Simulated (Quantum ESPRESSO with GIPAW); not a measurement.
# BP: NMR parameters from first principles

Wanted: NMR shieldings for each site of BP.

Method: DFT, PBEsol, plane-wave PAW (pslibrary 1.0.0 recipes), scalar-relativistic, GIPAW; a patched development version of the program, in Quantum ESPRESSO with GIPAW 8.0dev (patched build).

## Step 1: The starting structure

Symmetry: F-43m, No. 216, cubic system. The conventional cell has a = 4.538 Å, b = 4.538 Å, c = 4.538 Å, α = 90.00°, β = 90.00°, γ = 90.00°. P has 4 B at 1.97 Å nearest. Nearest to B lie 4 P at 1.97 Å. Farther neighbours are not listed.

Structure file:

```cif
data_structure
_symmetry_space_group_name_H-M 'P 1'
_symmetry_Int_Tables_number 1
_cell_length_a 3.2089
_cell_length_b 3.2089
_cell_length_c 3.2089
_cell_angle_alpha 60.000
_cell_angle_beta 60.000
_cell_angle_gamma 60.000
_cell_volume 23.36
loop_
_atom_site_label
_atom_site_type_symbol
_atom_site_fract_x
_atom_site_fract_y
_atom_site_fract_z
_atom_site_occupancy
P1 P 0.25000 0.25000 0.25000 1
B2 B 0.00000 0.00000 0.00000 1
```

The cell is an entry of the Crystallography Open Database; it need not be the form that is stable at ambient conditions.

## Step 2: Self-consistent run

GIPAW is a response on top of the ground state, so the wavefunctions come first. Their errors pass straight into the induced current, hence the tight threshold. No empty states are asked for: the response is solved without them. The mesh has a spacing of 0.19 Å⁻¹ at most. The PAW files were made with ld1.x from the pslibrary 1.0.0 recipes, with GIPAW reconstruction switched on.

Contents of scf.in:

```
&control
  calculation = 'scf'
  prefix = 'x'
  outdir = './tmp/'
  pseudo_dir = './'
/
&system
  ibrav = 0
  nat = 2
  ntyp = 2
  ecutwfc = 55
  ecutrho = 330
  nbnd = 4
/
&electrons
  conv_thr = 1.0d-10
  mixing_beta = 0.7
  electron_maxstep = 100
/
ATOMIC_SPECIES
  P 30.974 P.pbesol-n-kjpaw_psl.1.0.0-gipaw.UPF
  B 10.810 B.pbesol-n-kjpaw_psl.1.0.0-gipaw.UPF
CELL_PARAMETERS angstrom
  0.00000000 2.26900000 2.26900000
  2.26900000 0.00000000 2.26900000
  2.26900000 2.26900000 0.00000000
ATOMIC_POSITIONS crystal
  P 0.25000000 0.25000000 0.25000000
  B 0.00000000 0.00000000 0.00000000
K_POINTS automatic
  13 13 13 0 0 0
```

Launch:

```console
mpirun -np 4 pw.x -nk 4 -in scf.in > scf.out
```

What it wrote:

```text
using ibrav=0 with symmetry is DISCOURAGED, use correct ibrav instead

     bravais-lattice index     =            0
     lattice parameter (alat)  =       6.0638  a.u.
     unit-cell volume          =     157.6631 (a.u.)^3
     number of atoms/cell      =            2
     number of atomic types    =            2
     number of electrons       =         8.00
     number of Kohn-Sham states=            4
     kinetic-energy cutoff     =      55.0000  Ry
     charge density cutoff     =     330.0000  Ry
     scf convergence threshold =      1.0E-10
     mixing beta               =       0.7000
     number of iterations used =            8  plain     mixing
     Exchange-correlation= SLA-PW-PSX-PSC
                           (   1   4  10   8   0   0   0)
[...]
P                 5.00    30.97400     P ( 1.00)
     B                 3.00    10.81000     B ( 1.00)

     24 Sym. Ops. (no inversion) found
[...]
number of k points=    84
[...]
Dense  grid:    16049 G-vectors     FFT dimensions: (  36,  36,  36)

     Smooth grid:     8657 G-vectors     FFT dimensions: (  30,  30,  30)

     Initial potential from superposition of free atoms

     starting charge       7.9996, renormalised to       8.0000
     Starting wfcs are    8 randomized atomic wfcs

     Self-consistent Calculation

     iteration #  1     ecut=    55.00 Ry     beta= 0.70
     Davidson diagonalization with overlap
     ethr =  1.00E-02,  avg # of iterations =  2.0

     total energy              =     -65.59213176 Ry
     estimated scf accuracy    <       0.13089858 Ry

     iteration #  2     ecut=    55.00 Ry     beta= 0.70
     Davidson diagonalization with overlap
     ethr =  1.64E-03,  avg # of iterations =  2.0

     total energy              =     -65.61776736 Ry
     estimated scf accuracy    <       0.00893780 Ry

     iteration #  3     ecut=    55.00 Ry     beta= 0.70
     Davidson diagonalization with overlap
     ethr =  1.12E-04,  avg # of iterations =  2.0

     total energy              =     -65.61875354 Ry
     estimated scf accuracy    <       0.00048621 Ry

[...]
total energy              =     -65.61905139 Ry
[...]
iteration # 15     ecut=    55.00 Ry     beta= 0.70
     Davidson diagonalization with overlap
     ethr =  8.75E-12,  avg # of iterations =  4.0

     total energy              =     -65.61905138 Ry
     estimated scf accuracy    <          4.2E-09 Ry

     iteration # 16     ecut=    55.00 Ry     beta= 0.70
     Davidson diagonalization with overlap
     ethr =  8.75E-12,  avg # of iterations =  3.3

     End of self-consistent calculation
     [one-electron energies left out]

!    total energy              =     -65.61905138 Ry
     total all-electron energy =      -732.573244 Ry
     estimated scf accuracy    <          2.6E-11 Ry

     The total energy is the sum of the following terms:
     one-electron contribution =       7.29830413 Ry
     hartree contribution      =       1.24585449 Ry
     xc contribution           =      -7.34204066 Ry
     ewald contribution        =     -20.98323954 Ry
     one-center paw contrib.   =     -45.83792980 Ry

     convergence has been achieved in  16 iterations
[...]
JOB DONE.
```

Run time: 7.2 s. Hardware: 4 MPI ranks of Arm Neoverse V1, shared host; peak memory 0.37 GiB.

It converged in 16 cycles to an estimated accuracy of 3e-11 Ry, on 84 irreducible k-points.

## Step 3: Shieldings

A uniform field breaks periodicity, so gipaw.x applies it as a wave of small q and takes the limit. It solves for the first-order states, builds the induced current and gets the field at each nucleus by Biot–Savart; the PAW spheres add what the smooth waves miss near the nuclei. pawproj makes the reconstruction use the PAW data sets' own projectors.

Contents of nmr.in:

```
&inputgipaw
  job = 'nmr'
  prefix = 'x'
  tmp_dir = './tmp/'
  restart_mode = 'from_scratch'
  verbosity = 'low'
  q_gipaw = 0.01
  spline_ps = .true.
  conv_threshold = 1.0d-11
  use_nmr_macroscopic_shape = .false.
  pawproj(1) = .true.
  pawproj(2) = .true.
/
```

Launch:

```console
mpirun -np 4 gipaw.x -in nmr.in > nmr.out
```

What it wrote:

```text
[banner, memory and clock lines left out]
[a note of our patched build left out]

     Parallelizing q-star over 1 images

     IMPORTANT: XC functional enforced from input :
     Exchange-correlation= PBESOL
                           (   1   4  10   8   0   0   0)
     Any further DFT definition will be discarded
     Please, verify this is what you really want

[...]
alpha_pv=     30.9867 eV

     spline_ps is .false., expect some extrapolation errors

     q-space interpolation up to    66.00 Rydberg

     GIPAW job: nmr
     NMR macroscopic correction: no
[...]
Computing the magnetic susceptibility     isolve=0    ethr=  0.1000E-10
     Starting from scratch
     k-point #    1 of    84      pool #  1    cpu time:       0.6
[...]
End of magnetic susceptibility calculation

     f-sum rule (1st term):
            -8.3216          0.0000         -0.0000
            -0.0000         -8.3216          0.0000
             0.0000          0.0000         -8.3216

     f-sum rule (2nd term):
            -0.0790          0.0000         -0.0000
            -0.0000         -0.0790          0.0000
            -0.0000          0.0000         -0.0790

     f-sum rule (should be    -8.3985):
            -8.4006          0.0000         -0.0000
            -0.0000         -8.4006          0.0000
             0.0000          0.0000         -8.4006

[... susceptibilities left out ...]
     Contributions to the NMR chemical shifts: -------------------------------

     Macroscopic shape contribution in ppm:                    0.00
             0.0000          0.0000          0.0000
             0.0000          0.0000          0.0000
             0.0000          0.0000          0.0000

     Core contribution in ppm:

     Atom  1  P   pos: (  0.353553  0.353553  0.353553)  core sigma:         907.87
     Atom  2  B   pos: (  0.000000  0.000000  0.000000)  core sigma:         164.77

     Bare contribution in ppm:

     Atom  1  P   pos: (  0.353553  0.353553  0.353553)  bare sigma:          -9.99
[...]
Atom  2  B   pos: (  0.000000  0.000000  0.000000)  bare sigma:         -19.17
[...]
Diamagnetic contribution in ppm:

     Atom  1  P   pos: (  0.353553  0.353553  0.353553)  dia sigma:          -2.50
[...]
Atom  2  B   pos: (  0.000000  0.000000  0.000000)  dia sigma:           3.19
[...]
Paramagnetic contribution in ppm:

     Atom  1  P   pos: (  0.353553  0.353553  0.353553)  para sigma:        -532.27
[...]
Atom  2  B   pos: (  0.000000  0.000000  0.000000)  para sigma:         -22.01
[...]
Paramagnetic US occ-occ contribution in ppm:

     Atom  1  P   pos: (  0.353553  0.353553  0.353553)  para_oo sigma:          -0.34
[...]
Atom  2  B   pos: (  0.000000  0.000000  0.000000)  para_oo sigma:          -0.19
[...]
Paramagnetic US L_R Q_R contribution in ppm:

     Atom  1  P   pos: (  0.353553  0.353553  0.353553)  para_lq sigma:          69.16
[...]
Atom  2  B   pos: (  0.000000  0.000000  0.000000)  para_lq sigma:          -2.59
[...]
Total NMR chemical shifts in ppm: ---------------------------------------
     (adopting the Simpson convention for anisotropy and asymmetry)-----------

     Atom  1  P   pos: (  0.353553  0.353553  0.353553)  Total sigma:         431.92
           431.9180          0.0000          0.0000
             0.0000        431.9180         -0.0000
            -0.0000         -0.0000        431.9180

     P       1    anisotropy:      0.00    eta:    0.0000
[...]
Atom  2  B   pos: (  0.000000  0.000000  0.000000)  Total sigma:         124.00
           123.9970          0.0000          0.0000
             0.0000        123.9970         -0.0000
            -0.0000          0.0000        123.9970

     B       2    anisotropy:      0.00    eta:    0.0000
[...]
```

Wall time 50 s (4 MPI ranks); peak memory 0.23 GiB; 3.4 min of CPU time.

The f-sum rule is met to 0.0021 of 8.4 (0.03 %). Converged shieldings require that this miss be small, but a small miss does not prove them.

From the symmetric part of each tensor, with principal values σ11 ≤ σ22 ≤ σ33: σ_iso is their mean, the span is σ33 − σ11 and the skew 3(σ_iso − σ22)/span. (gipaw.x prints an anisotropy in another convention.)

```csv
site,atom no.,atoms in cell,σ_iso (ppm),span (ppm),skew
P,1,1,431.9,0.0,-
B,2,1,124.0,0.0,-
```

The macroscopic shape term is switched off. For a spherical sample the valence susceptibility of this run would add about 5 ppm to every site, a rough estimate, since the susceptibility converges slowly and lacks part of the PAW terms. Differences within the crystal don't depend on it, but shieldings of different compounds can't be compared to better than a few ppm without it.

P and B sit on cubic site symmetry, where the tensor must be isotropic.

How the isotropic values are made up (ppm). The core part is that of the free atom's core; bare is the current of the smooth valence states; the last two are what the PAW spheres add to the diamagnetic and the paramagnetic current:

```csv
site,core,bare,"reconstruction, dia","reconstruction, para"
P,907.9,-10.0,-2.5,-463.5
B,164.8,-19.2,3.2,-24.8
```

## Step 4: From shieldings to shifts

A shielding is counted from the bare nucleus and a shift from a reference compound, with the opposite sign. Here the reference is a mean over several measured solids, with the slope held at one.

Reference lines, from the same functional and files: 11B: δ = (95.8 − σ), zero at BF3.Et2O, fitted to 4 measured values, from BN, Ca(BH4)2 and LiBH4, with a scatter of 2.2 ppm r.m.s., with σ taken with the shape term of a sphere (4.9 ppm here). Kinds of site that fitted badly were split off after the misses were seen, so the scatter is that of the points kept.

Covalently bonded atoms count as neighbours within 1.18 times the sum of their radii. Otherwise a cation's neighbours lie within 1.2 times its shortest bond (1.3 for large cations, each anion's radius taken off where they differ), and an anion's are the cations that count it.

```csv
site,atom no.,atoms in cell,surroundings,bonds (Å),δ_iso (ppm)
P,1,1,PB4,1.965,-
B,2,1,BP4,1.965,-33.1
```

## Step 5: Summary of results

```yaml
11b_shift: -33.1 ppm
31p_shielding_without_shape_term: 431.9 ppm
```

11B has one site (BP4), with isotropic shift -33.1 ppm. No sound run at another cutoff or mesh is at hand, so convergence rests on the f-sum rule and on experience with these files. This build of gipaw.x prints that it is not audited and that its numbers are no references by themselves. It also reports spline_ps as false although the input sets it; why was not traced.

[Banner, clock, file and message-heading lines were taken out of the pw.x and gipaw.x logs.]

[Logs are printed without paths, hosts, clocks, repeated set-up lines and the standing remarks that a program may print on its own settings, such as how far it seeks lower states.]

[Hosts, paths, dates, database ids (printed as entryN), source tags and the programs' standing remarks are cut or masked in the printed files.]

[Where no reference line passes its bar on scatter, no shift is given, so a measured shift of this compound may stand uncompared.]
